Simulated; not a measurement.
## The substitutional impurity Sb_Si in SiC (P6_3mc) at charge −1

One charge state (−1) of a substitutional impurity in SiC (P6_3mc), run in a cell of 108 host atoms with 1 Si taken out and 1 Sb put in.

Method: plane-wave PAW DFT, r2SCAN; relaxation and single points of a defect supercell at fixed charge in a uniform background.

## (1) Set-up

The cell holds 108 atoms: 53 Si, 54 C and 1 Sb. Its edges and angles: a = 9.236 Å, b = 9.236 Å, c = 15.108 Å, α = 90.0°, β = 90.0°, γ = 120.0°. It derives from SiC (space group P6_3mc). Nearest the centre at fractional (0.667, 0.667, 0.500): Sb101 at 0.00 Å, C71 at 1.89 Å, C107 at 1.89 Å, C59 at 1.89 Å, C104 at 1.89 Å, Si77 at 3.08 Å, Si53 at 3.08 Å, Si5 at 3.08 Å. The cell carries charge −1.

Known beforehand: the electronic dielectric constant, (7.09, 7.09, 7.35), and the static one, (10.43, 10.43, 10.95), computed on the host (DFPT, PBEsol, on the r2SCAN cell), and a cell off the functional's own equilibrium shifts the ionic part.

The cell's shortest repeat is 9.2 Å.

Spin is on, and the cell's moment is fixed at 2 μB.

## (2) Relaxing the atoms, r2SCAN

Random displacements of about 0.05 Å break the site symmetry at the start, so that the relaxation can reach a distorted minimum if there is one. Forces are taken at one point at (¼, ¼, ¼). The cell holds 1 electron more than the neutral one, with a uniform background that keeps it neutral on the whole. The moment is locked at 2 μB to get this spin state; other moments, where tried, are runs of their own.

qm1_M2.relax/input.yaml reads:

```yaml
crystal:
  lattice:
    - [3.07866498, 0.0, 0.0]
    - [-1.53933249, 2.66620208, 0.0]
    - [0.0, 0.0, 15.1078644]
  atoms:
    - { symbol: Si, position: [0.33333333, 0.66666667, 0.8329854] }
    - { symbol: Si, position: [0.66666667, 0.33333333, 0.3329854] }
    - { symbol: Si, position: [0.66666667, 0.33333333, 0.66650102] }
    - { symbol: Si, position: [0.33333333, 0.66666667, 0.16650102] }
    - { symbol: Si, position: [0.0, 0.0, 0.49972248] }
    - { symbol: Si, position: [0.0, 0.0, 0.99972248] }
    - { symbol: C, position: [0.0, 0.0, 0.87436694] }
    - { symbol: C, position: [0.0, 0.0, 0.37436694] }
    - { symbol: C, position: [0.33333333, 0.66666667, 0.70799668] }
    - { symbol: C, position: [0.66666667, 0.33333333, 0.20799668] }
    - { symbol: C, position: [0.66666667, 0.33333333, 0.54152848] }
    - { symbol: C, position: [0.33333333, 0.66666667, 0.04152848] }
  supercell: [3, 3, 1]
  defects: [{ substitution: { at: 100, symbol: Sb } }]
total_charge: -1
basis:
  ecutwfc: 500
  xc_grid: 2
hamiltonian:
  xc: r2scan
  pseudopotentials: { kind: paw, paw: { folder: soft_1 } }
kpoints:
  mp_grid: { grid: [1, 1, 1], shift: [0.25, 0.25, 0.25] }
magnetization:
  spin_polarized: true
  initial_magnetization: 2
  spin_locking: { lock_magnetization: hard }
scf:
  occupations: { method: fixed }
  max_iter: 60
output:
  forces: true
  charged_corrections:
    epsilon: [7.09, 7.09, 7.35]
    static_epsilon: [10.43, 10.43, 10.95]
relax:
  f_tol: 0.02
  max_steps: 80
  random_displacement: { amplitude: 0.05, seed: 2393 }
checkpoint:
  write: "../qm1_M2.relax.run"
  compress: false
  write_wavefunctions: true
  write_every: 100000
```

Command:

```
dft run input.yaml --threads 4 --pin off --max-ram 15073MiB --backend cpu --events-out ev --progress --plain --runs-dir out
```

Numbers of over 12 decimals in the logs are rounded to 6 here.

The log of the run:

```text
[... repeated set-up lines and file paths are left out, and long positions are rounded to six places ...]
Warning: This run holds its total moment fixed (magnetization.spin_locking.lock_magnetization: hard) and mixes its density by anderson or broyden (scf.mixing.algorithm, typed or taken by auto). [...]
Engine: dft, aarch64-unknown-linux-gnu
Pseudopotentials: kind: paw
Pseudopotential: Si, paw, valence charge 4, recommended cutoff 500 eV (meta_gga), soft_1/Si.paw
Pseudopotential: C, paw, valence charge 4, recommended cutoff 500 eV (meta_gga), soft_1/C.paw
Pseudopotential: Sb, paw, valence charge 15, recommended cutoff 500 eV (meta_gga), soft_1/Sb.paw
Functional definition: r2SCAN
  parameter k0 = 0.174
  parameter k1 = 0.065
  parameter a1 = 4.9479
  exchange = r2scan_x(k0 = k0, k1 = k1, a1 = a1)
  correlation = r2scan_c
Crystal: 108 atoms, lattice volume = 1116.095 Å³
Basis set: ecut = 500 eV, 28399 PW (Γ), exchange–correlation on 144×144×240 points (8 copies of the dense FFT grid, shifted against one another)
Bands: 331, of which v1, the nominal top of the filled ones, is band 222 counted from 1 (221 counted from 0)
Symmetry: 1 space group operations
k-points: 1
Non-local potential: Si, projectors of the file, l = 0: 2, l = 1: 2, l = 2: 1
Non-local potential: C, projectors of the file, l = 0: 2, l = 1: 2, l = 2: 1
Non-local potential: Sb, projectors of the file, l = 0: 2, l = 1: 2, l = 2: 2, l = 3: 1
PAW form: soft (Blöchl's): semilocal exchange-correlation on the pseudo side does not see the compensation charge
PAW frozen core: Si, regenerated for the run's functional (the file was generated under x = pbe(κ = 0.804, μ = 0.219515), c = pbe(β = 0.066725))
PAW frozen core: C, regenerated for the run's functional (the file was generated under x = pbe(κ = 0.804, μ = 0.219515), c = pbe(β = 0.066725))
PAW frozen core: Sb, regenerated for the run's functional (the file was generated under x = pbe(κ = 0.804, μ = 0.219515), c = pbe(β = 0.066725))
PAW one-centre angular grid: Si, 302 points (default); XC on 160 Gauss nodes
PAW one-centre angular grid: C, 302 points (default); XC on 219 of its mesh's 2255 points in the sphere
PAW one-centre angular grid: Sb, 590 points (default); XC on 160 Gauss nodes
Initial density: superposition of atomic densities (chi_scale 0.1, normalization cell)
Starting moments: Σ|m| = 2 μB on 108 of 108 sites
Initial wavefunctions: pseudopotential atomic-orbital guess
Functional: x = r2scan, c = r2scan; τ floored in thin density (d = 2e-4 eV/Å³)
SCF iter   1: F=—  HF=-54045.526096 eV  |F-HF|=—  |Δ(HF+E_count)|=         —  Δρ=7.22e-2 (↑7.11e-2 ↓7.22e-2)  dr2=2.84e2  dr2_τ=7.53e0  dr2_m=8.93e-3  M=2.000 μB ∫|m|=2.000 μB  β_m=1.20  ethr=3.10e-3  ⟨swp⟩=5.0  Hψ=2252  notcnv=0  defer=210
preconditioner: auto → Resta (q_TF=auto, 2.340 Å⁻¹)  ε∞=3.8  [insulator: Δε(μ)=0.191 eV  Ē_g=13.786 eV  n_scr=244 (ndim 8)  ℏωp=23.2 eV  f_vac=0.000  ε∞_Penn≈3.8]
spin=Collinear: Resta preconditioning applied to the charge; magnetization (m = ρ↑ − ρ↓) channel mixes plain (no charge-response kernel on spin).
SCF iter   2: F=—  HF=-53989.663408 eV  |F-HF|=—  |Δ(HF+E_count)|=    5.59e1  Δρ=4.17e-2 (↑4.16e-2 ↓4.17e-2)  dr2=9.29e1  dr2_τ=3.82e-1  dr2_m=1.10e-3  M=2.000 μB ∫|m|=2.070 μB  β_m=1.20  ethr=3.10e-3  ⟨swp⟩=3.0  Hψ=1125  notcnv=0  defer=214  κ⁻¹=1.0e0(r=1)
SCF iter   3: F=—  HF=-53972.090706 eV  |F-HF|=—  |Δ(HF+E_count)|=    1.76e1  Δρ=1.57e-2 (↑1.57e-2 ↓1.56e-2)  dr2=7.67e0  dr2_τ=3.39e-2  dr2_m=5.70e-4  M=2.000 μB ∫|m|=2.146 μB  β_m=1.20  ethr=3.10e-3  ⟨swp⟩=3.0  Hψ=1015  notcnv=0  defer=211  κ⁻¹=6.2e-2(r=2)
SCF iter   4: F=—  HF=-53972.794497 eV  |F-HF|=—  |Δ(HF+E_count)|=   7.04e-1  Δρ=1.03e-2 (↑1.03e-2 ↓1.03e-2)  dr2=2.68e0  dr2_τ=1.46e-2  dr2_m=2.57e-4  M=2.000 μB ∫|m|=2.136 μB  β_m=1.20  ethr=1.73e-3  ⟨swp⟩=3.0  Hψ=1007  notcnv=0  defer=214  κ⁻¹=4.2e-3(r=3)
SCF iter   5: F=—  HF=-53973.214406 eV  |F-HF|=—  |Δ(HF+E_count)|=   4.20e-1  Δρ=2.03e-3 (↑2.03e-3 ↓2.00e-3)  dr2=1.26e-1  dr2_τ=1.07e-3  dr2_m=7.62e-4  M=2.000 μB ∫|m|=2.112 μB  β_m=1.20  ethr=6.04e-4  ⟨swp⟩=2.5  Hψ=680  notcnv=0  defer=214  κ⁻¹=8.5e-4(r=4)
SCF iter   6: F=—  HF=-53973.259302 eV  |F-HF|=—  |Δ(HF+E_count)|=   4.49e-2  Δρ=7.99e-4 (↑7.58e-4 ↓7.99e-4)  dr2=3.92e-2  dr2_τ=1.14e-4  dr2_m=1.61e-4  M=2.000 μB ∫|m|=2.106 μB  β_m=1.20  ethr=2.83e-5  ⟨swp⟩=2.0  Hψ=730  notcnv=0  defer=214  κ⁻¹=3.4e-5(r=5)
SCF iter   7: F=—  HF=-53973.259309 eV  |F-HF|=—  |Δ(HF+E_count)|=   7.26e-6  Δρ=6.17e-4 (↑6.17e-4 ↓5.63e-4)  dr2=1.22e-2  dr2_τ=1.08e-4  dr2_m=5.51e-5  M=2.000 μB ∫|m|=2.108 μB  β_m=1.20  ethr=8.82e-6  ⟨swp⟩=3.0  Hψ=627  notcnv=0  defer=214  κ⁻¹=2.9e-5(r=6)
SCF iter   8: F=—  HF=-53973.261418 eV  |F-HF|=—  |Δ(HF+E_count)|=   2.11e-3  Δρ=2.57e-4 (↑2.48e-4 ↓2.57e-4)  dr2=3.75e-3  dr2_τ=1.24e-5  dr2_m=2.17e-5  M=2.000 μB ∫|m|=2.111 μB  β_m=1.20  ethr=2.75e-6  ⟨swp⟩=2.0  Hψ=798  notcnv=0  defer=214  κ⁻¹=4.7e-6(r=7)
SCF iter   9: F=—  HF=-53973.261385 eV  |F-HF|=—  |Δ(HF+E_count)|=   3.28e-5  Δρ=1.33e-4 (↑1.33e-4 ↓1.30e-4)  dr2=1.59e-3  dr2_τ=2.99e-6  dr2_m=8.33e-6  M=2.000 μB ∫|m|=2.110 μB  β_m=1.20  ethr=8.44e-7  ⟨swp⟩=2.5  Hψ=1068  notcnv=0  defer=214  κ⁻¹=1.8e-6(r=8)
SCF iter  10: F=—  HF=-53973.261555 eV  |F-HF|=—  |Δ(HF+E_count)|=   1.70e-4  Δρ=2.90e-5 (↑2.90e-5 ↓2.62e-5)  dr2=3.14e-5  dr2_τ=3.07e-7  dr2_m=1.07e-6  M=2.000 μB ∫|m|=2.109 μB  β_m=1.20  ethr=3.58e-7  ⟨swp⟩=3.0  Hψ=888  notcnv=0  defer=214  κ⁻¹=1.1e-6(r=8)
SCF iter  11: F=—  HF=-53973.261553 eV  |F-HF|=—  |Δ(HF+E_count)|=   2.09e-6  Δρ=1.92e-5 (↑1.77e-5 ↓1.92e-5)  dr2=2.63e-5  dr2_τ=5.45e-8  dr2_m=2.25e-7  M=2.000 μB ∫|m|=2.109 μB  β_m=1.20  ethr=2.25e-9  ⟨swp⟩=4.0  Hψ=1898  notcnv=0  κ⁻¹=1.7e-6(r=8)
SCF iter  12: F=-53973.261546 eV  HF=-53973.261547 eV  |F-HF|=4.52e-7  |Δ(HF+E_count)|=   6.40e-6  Δρ=8.32e-6 (↑8.32e-6 ↓7.88e-6)  dr2=2.38e-6  dr2_τ=1.25e-8  dr2_m=2.83e-8  M=2.000 μB ∫|m|=2.109 μB  ethr=2.25e-9  ⟨swp⟩=2.0  Hψ=1940  notcnv=0
SCF 1 converged in 12 iterations: F = -53973.261546 eV  dr2 = 2.38e-6
  greatest PAW one-centre occupation: 0.996 electrons in one spin orbital (limit 2), on the Sb atom at site 100 (counted from 0), in its partial waves of l = 2
relax step   1: F+E_penalty+E_count = -53973.26154631 eV  Δ(F+E_penalty+E_count) = +0.000e0 eV  max|allowed force component| = 7.541e0 eV/Å  Δτ_max = 0.0000 Å  (12 SCF iters, dr2 threshold 1.00e-5 eV, accepted)
[... the SCF cycles and remarks between the steps are left out from here to the last step ...]
[...]
SCF iter   4: F=—  HF=-53978.930131 eV  |F-HF|=—  |Δ(HF+E_count)|=   2.73e-5  Δρ=3.76e-5 (↑3.76e-5 ↓3.72e-5)  dr2=3.08e-5  dr2_τ=1.73e-7  dr2_m=1.37e-8  M=2.000 μB ∫|m|=2.084 μB  β_m=1.20  ethr=9.15e-8  ⟨swp⟩=2.0  Hψ=858  notcnv=0  defer=214  κ⁻¹=2.5e-3(r=3)
SCF iter   5: F=—  HF=-53978.929647 eV  |F-HF|=—  |Δ(HF+E_count)|=   4.83e-4  Δρ=1.69e-5 (↑1.67e-5 ↓1.69e-5)  dr2=5.90e-6  dr2_τ=4.39e-8  dr2_m=1.42e-8  M=2.000 μB ∫|m|=2.084 μB  β_m=1.20  ethr=6.94e-9  ⟨swp⟩=2.5  Hψ=888  notcnv=0  defer=210  κ⁻¹=1.2e-3(r=4)
SCF iter   6: F=—  HF=-53978.929650 eV  |F-HF|=—  |Δ(HF+E_count)|=   2.82e-6  Δρ=4.55e-6 (↑4.49e-6 ↓4.55e-6)  dr2=1.19e-6  dr2_τ=4.33e-9  dr2_m=4.76e-9  M=2.000 μB ∫|m|=2.084 μB  β_m=1.20  ethr=1.33e-9  ⟨swp⟩=2.5  Hψ=898  notcnv=0  defer=210  κ⁻¹=6.4e-5(r=5)
SCF iter   7: F=—  HF=-53978.929650 eV  |F-HF|=—  |Δ(HF+E_count)|=   3.02e-7  Δρ=1.90e-6 (↑1.90e-6 ↓1.60e-6)  dr2=5.39e-7  dr2_τ=7.55e-10  dr2_m=6.62e-9  M=2.000 μB ∫|m|=2.084 μB  β_m=1.20  ethr=2.68e-10  ⟨swp⟩=2.0  Hψ=738  notcnv=0  defer=210  κ⁻¹=2.7e-5(r=6)
SCF iter   8: F=—  HF=-53978.929650 eV  |F-HF|=—  |Δ(HF+E_count)|=   6.15e-9  Δρ=1.13e-6 (↑1.13e-6 ↓1.09e-6)  dr2=1.30e-7  dr2_τ=2.70e-10  dr2_m=9.26e-10  M=2.000 μB ∫|m|=2.084 μB  β_m=1.20  ethr=1.22e-10  ⟨swp⟩=1.5  Hψ=455  notcnv=0  defer=210  κ⁻¹=3.9e-6(r=7)
SCF iter   9: F=-53978.929650 eV  HF=-53978.929650 eV  |F-HF|=3.70e-9  |Δ(HF+E_count)|=   2.51e-8  Δρ=6.39e-7 (↑6.39e-7 ↓6.24e-7)  dr2=2.37e-8  dr2_τ=7.28e-11  dr2_m=1.46e-10  M=2.000 μB ∫|m|=2.084 μB  ethr=2.25e-11  ⟨swp⟩=3.5  Hψ=1560  notcnv=0
SCF 6 converged in 9 iterations: F = -53978.929650 eV  dr2 = 2.37e-8
relax step   6: F+E_penalty+E_count = -53978.92965034 eV  Δ(F+E_penalty+E_count) = -3.844e-4 eV  max|allowed force component| = 7.187e-3 eV/Å  Δτ_max = 0.0020 Å  (9 SCF iters, accepted)
NSCF: frozen V_eff on 1 k-points
the band table was solved once a step of the walk had ended and its energy, with any forces and stress, was formed, with the checks that follow a solve (3443 applications of the Hamiltonian). They found nothing against the state; [...]
iter 1 solved again at ethr=5.38e-12 eV; its pass at ethr=3.10e-3 eV (dr2=2.39e-8 eV) is discarded
SCF iter   1: F=—  HF=-53978.929650 eV  |F-HF|=—  |Δ(HF+E_count)|=         —  Δρ=6.39e-7 (↑6.39e-7 ↓6.24e-7)  dr2=2.38e-8  dr2_τ=7.28e-11  dr2_m=1.47e-10  M=2.000 μB ∫|m|=2.084 μB  β_m=1.20  ethr=5.38e-12  ⟨swp⟩=1.0  Hψ=1840  notcnv=0
SCF iter   2: F=-53978.929650 eV  HF=-53978.929650 eV  |F-HF|=6.14e-9  |Δ(HF+E_count)|=   4.29e-9  Δρ=4.69e-7 (↑4.62e-7 ↓4.69e-7)  dr2=5.18e-9  dr2_τ=3.96e-11  dr2_m=2.05e-11  M=2.000 μB ∫|m|=2.084 μB  ethr=5.37e-12  ⟨swp⟩=3.0  Hψ=1150  notcnv=0
SCF 7 converged in 2 iterations: F = -53978.929650 eV  dr2 = 5.18e-9
NSCF: frozen V_eff on 1 k-points
the band table was solved once a step of the walk had ended and its energy, with any forces and stress, was formed, with the checks that follow a solve (2148 applications of the Hamiltonian). They found nothing against the state; [...]
SCF converged after 2 iterations
Stability not checked: this state was not tested for a lower state beside it, because the mixer in use, unlike msr1, does not test its closes by its own steps (another_mixer; see scf.mixing.algorithm and scf.lower_state_search)
Magnetization: 2.0000 μB (223.0000 up, 221.0000 down)
Absolute magnetization: 2.0888 μB (∫|ρ↑−ρ↓|, with the PAW one-centre terms)
Spin contamination: 0.0016 ħ² per cell (⟨S²⟩ above its minimum at these occupations)
Per-site moments (μB) at R_I (Å): [(0.00281046, 0.775469), (0.00327747, 0.775522), (0.00692933, 0.774888), [... 105 left out ...]
Free energy (F): -53978.929650 eV
Harris-Foulkes:  -53978.929650 eV  (|F-HF|=6.14e-9)
Internal energy: -53978.929650 eV  (E = F + TS)
E sigma→0 (E₀):  -53978.929650 eV
Fermi energy:    12.308213 (↑ 12.308213, ↓ 9.300292) eV
--- Per-component energies (eV) ---
  E_band       = 1247.275971
  E_kinetic    = 7363.550767
  E_local      = -7163.977819  (includes V_loc(G=0)·N_el)
  E_nonlocal   = 2758.124197
  E_hartree    = 2648.686153
  E_xc         = -5530.668806
  E_vxc        = -6427.812027  (∫ρ·V_xc dr)
  E_paw        = -37528.768888  (= ΣΔE_a)
  E_vpaw       = -880.672915  (= ΣTr[D̂ρ^β])
  E_aug_tail   = 0.000833  (compensation charges beyond the density's cutoff)
  E_vtau       = 300.690436  (kinetic-family band-sum trace: ∫τ·v_τ [+ j·A + Jᵃ·Aᵃ] dr)
  E_ewald      = -16520.993402
  E_core_change = -4.882687  (= ΣΔE_core)
  E_smearing   = -0.000000  (= −TS)
  E_closure    = -0.000000  (closes the sum)
  E_deformation_potential = -18.262374  (in the stress; not in F)
  Σ components = -53978.929650   (vs F -53978.929650, Δ=0.00e0)
--- Forces (eV/Å), atoms counted from 1 ---
  atom   1  Si    -0.00048081     0.00029996    -0.00005790
  atom   2  Si    -0.00135581     0.00228272    -0.00259037
  [... 2 atoms left out ...]
  atom   5  Si    -0.00031160     0.00013098     0.00244496
  [... 47 atoms left out ...]
  atom  53  Si     0.00196430     0.00021830     0.00248693
  [... 5 atoms left out ...]
  atom  59  C     -0.00016644     0.00430860    -0.00287435
  [... 5 atoms left out ...]
  atom  65  Si     0.00160707     0.00243857     0.00220749
  [... 5 atoms left out ...]
  atom  71  C     -0.00084861     0.00049525    -0.00360497
  [... 5 atoms left out ...]
  atom  77  Si     0.00081383    -0.00176349     0.00145116
  [... 11 atoms left out ...]
  atom  89  Si    -0.00138473    -0.00012350     0.00033685
  [... 11 atoms left out ...]
  atom 101  Sb    -0.00210030    -0.00106545     0.00690592
  [... 2 atoms left out ...]
  atom 104  C     -0.00139727    -0.00156866     0.00132066
  [... 2 atoms left out ...]
  atom 107  C     -0.00080903     0.00029328    -0.00216807
  [... 1 atom left out ...]
  max |Σ_I F_I| component: 2.87e-2 eV/Å
--- Charged-cell corrections in eV (Makov–Payne, q = -1.000 e, ε = [10.430, 10.430, 10.950]) ---
  F (periodic)     = -53978.929650  (uncorrected; the corrections below are reported, never added to it)
  E_corr1          = +0.166523  (monopole, q²α_M/2ε̄L, of the cell on which ε is isotropic)
  F Makov-Payne    = -53978.763128  (F + E_corr1; no measured alignment; for a localised charge, not one spread in a band: unchecked)
  no potential alignment in this run, which stands beside a crystal: run the host's input off dft write-host-input, and read the two finished runs by dft place-levels (neither reads a slab, a wire or a sheet, whose cell leaves a vacuum)
--- Band table (eV) ---
  k-point 0 ↑: bands = ["-20.4380", "-20.4304", "-20.4263", "-20.3464", [... 323 left out ...] "18.2795", "18.3199", "18.3597", "18.3811"]
  k-point 0 ↓: bands = ["-20.4310", "-20.4203", "-20.4172", "-20.3386", [... 323 left out ...] "18.3137", "18.3570", "18.4042", "18.4240"]
--- Relaxed structure (6 steps of the walk, 5 accepted, 0 SCFs on fresh bases) ---
  F+E_penalty+E_count = -53978.92965034 eV   max|allowed force component| = 7.187e-3 eV/Å
  atoms:
    - { symbol: Si, position: [0.112911, 0.220810, 0.832488] }
    - { symbol: Si, position: [0.221258, 0.112260, 0.331648] }
    [... 2 atoms left out ...]
    - { symbol: Si, position: [0.004049, 0.005513, 0.499132] }
    [... 47 atoms left out ...]
    - { symbol: Si, position: [0.327692, 0.329190, 0.499138] }
    [... 5 atoms left out ...]
    - { symbol: C, position: [0.544475, 0.424109, 0.545359] }
    [... 5 atoms left out ...]
    - { symbol: Si, position: [0.328333, 0.666709, 0.499252] }
    [... 5 atoms left out ...]
    - { symbol: C, position: [0.545958, 0.786983, 0.545204] }
    [... 5 atoms left out ...]
    - { symbol: Si, position: [0.666464, 0.004867, 0.499260] }
    [... 11 atoms left out ...]
    - { symbol: Si, position: [0.666074, 0.329031, 0.499311] }
    [... 11 atoms left out ...]
    - { symbol: Sb, position: [0.666764, 0.666554, 0.499249] }
    [... 2 atoms left out ...]
    - { symbol: C, position: [0.664838, 0.668540, 0.362567] }
    [... 2 atoms left out ...]
    - { symbol: C, position: [0.909043, 0.788582, 0.545373] }
    [... 1 atom left out ...]
```

Wall time 9.6 min (4 threads of Arm Neoverse V1, shared host); peak memory 5.4 GiB.

The steps of the relaxation:

| step | energy less that of the first step (eV) | largest force component (eV/Å) |
| --- | --- | --- |
| 1 | 0.0000 | 7.5409 |
| 2 | -4.7551 | 1.6840 |
| 3 | -5.6601 | 0.1476 |
| 4 | -5.6677 | 0.0291 |
| 5 | -5.6662 | 0.0674 |
| 6 | -5.6681 | 0.0072 |

Relaxation step 5 was tried and not accepted.

The atoms that moved most (Å, from the sites as typed, ahead of the random displacement, the mean shift of all atoms taken out):

| atom | dx | dy | dz | length |
| --- | --- | --- | --- | --- |
| C104 | -0.030 | 0.016 | -0.172 | 0.175 |
| C59 | -0.013 | -0.162 | 0.064 | 0.174 |
| C107 | 0.132 | 0.087 | 0.065 | 0.171 |
| C71 | -0.135 | 0.075 | 0.062 | 0.167 |
| Si62 | -0.054 | 0.031 | -0.056 | 0.083 |
| Si99 | 0.030 | 0.012 | 0.057 | 0.066 |
| Si50 | -0.023 | -0.024 | -0.056 | 0.065 |
| Si51 | 0.005 | -0.030 | 0.057 | 0.065 |

The largest force component ends at 0.0072 eV/Å, within the tolerance of 0.02 eV/Å. The energy fell by 5.67 eV, counted from the randomly displaced start.

Neighbours of Sb101 at the end:

```
atom  distance (Å)
 C71         2.051
C107         2.059
 C59         2.061
C104         2.065
Si89         3.114
Si29         3.115
 Si5         3.123
Si53         3.124
Si77         3.126
Si65         3.126
Si63         3.140
Si50         3.142
Si98         3.143
Si51         3.148
Si99         3.151
Si62         3.162
```

[end of part 1 of 2]

[Logs are printed without paths, hosts, clocks, repeated set-up lines and the standing remarks that a program may print on its own settings, such as how far it seeks lower states.]

[Hosts, paths, dates, database ids (printed as entryN), source tags and the programs' standing remarks are cut or masked in the printed files.]

[A defect's name tells the site on which it was built; relaxed atoms can leave that site.]

[For some hosts the program warned that the k-mesh of the response run may be too coarse for force constants and the static dielectric constant; such warnings are not shown here.]
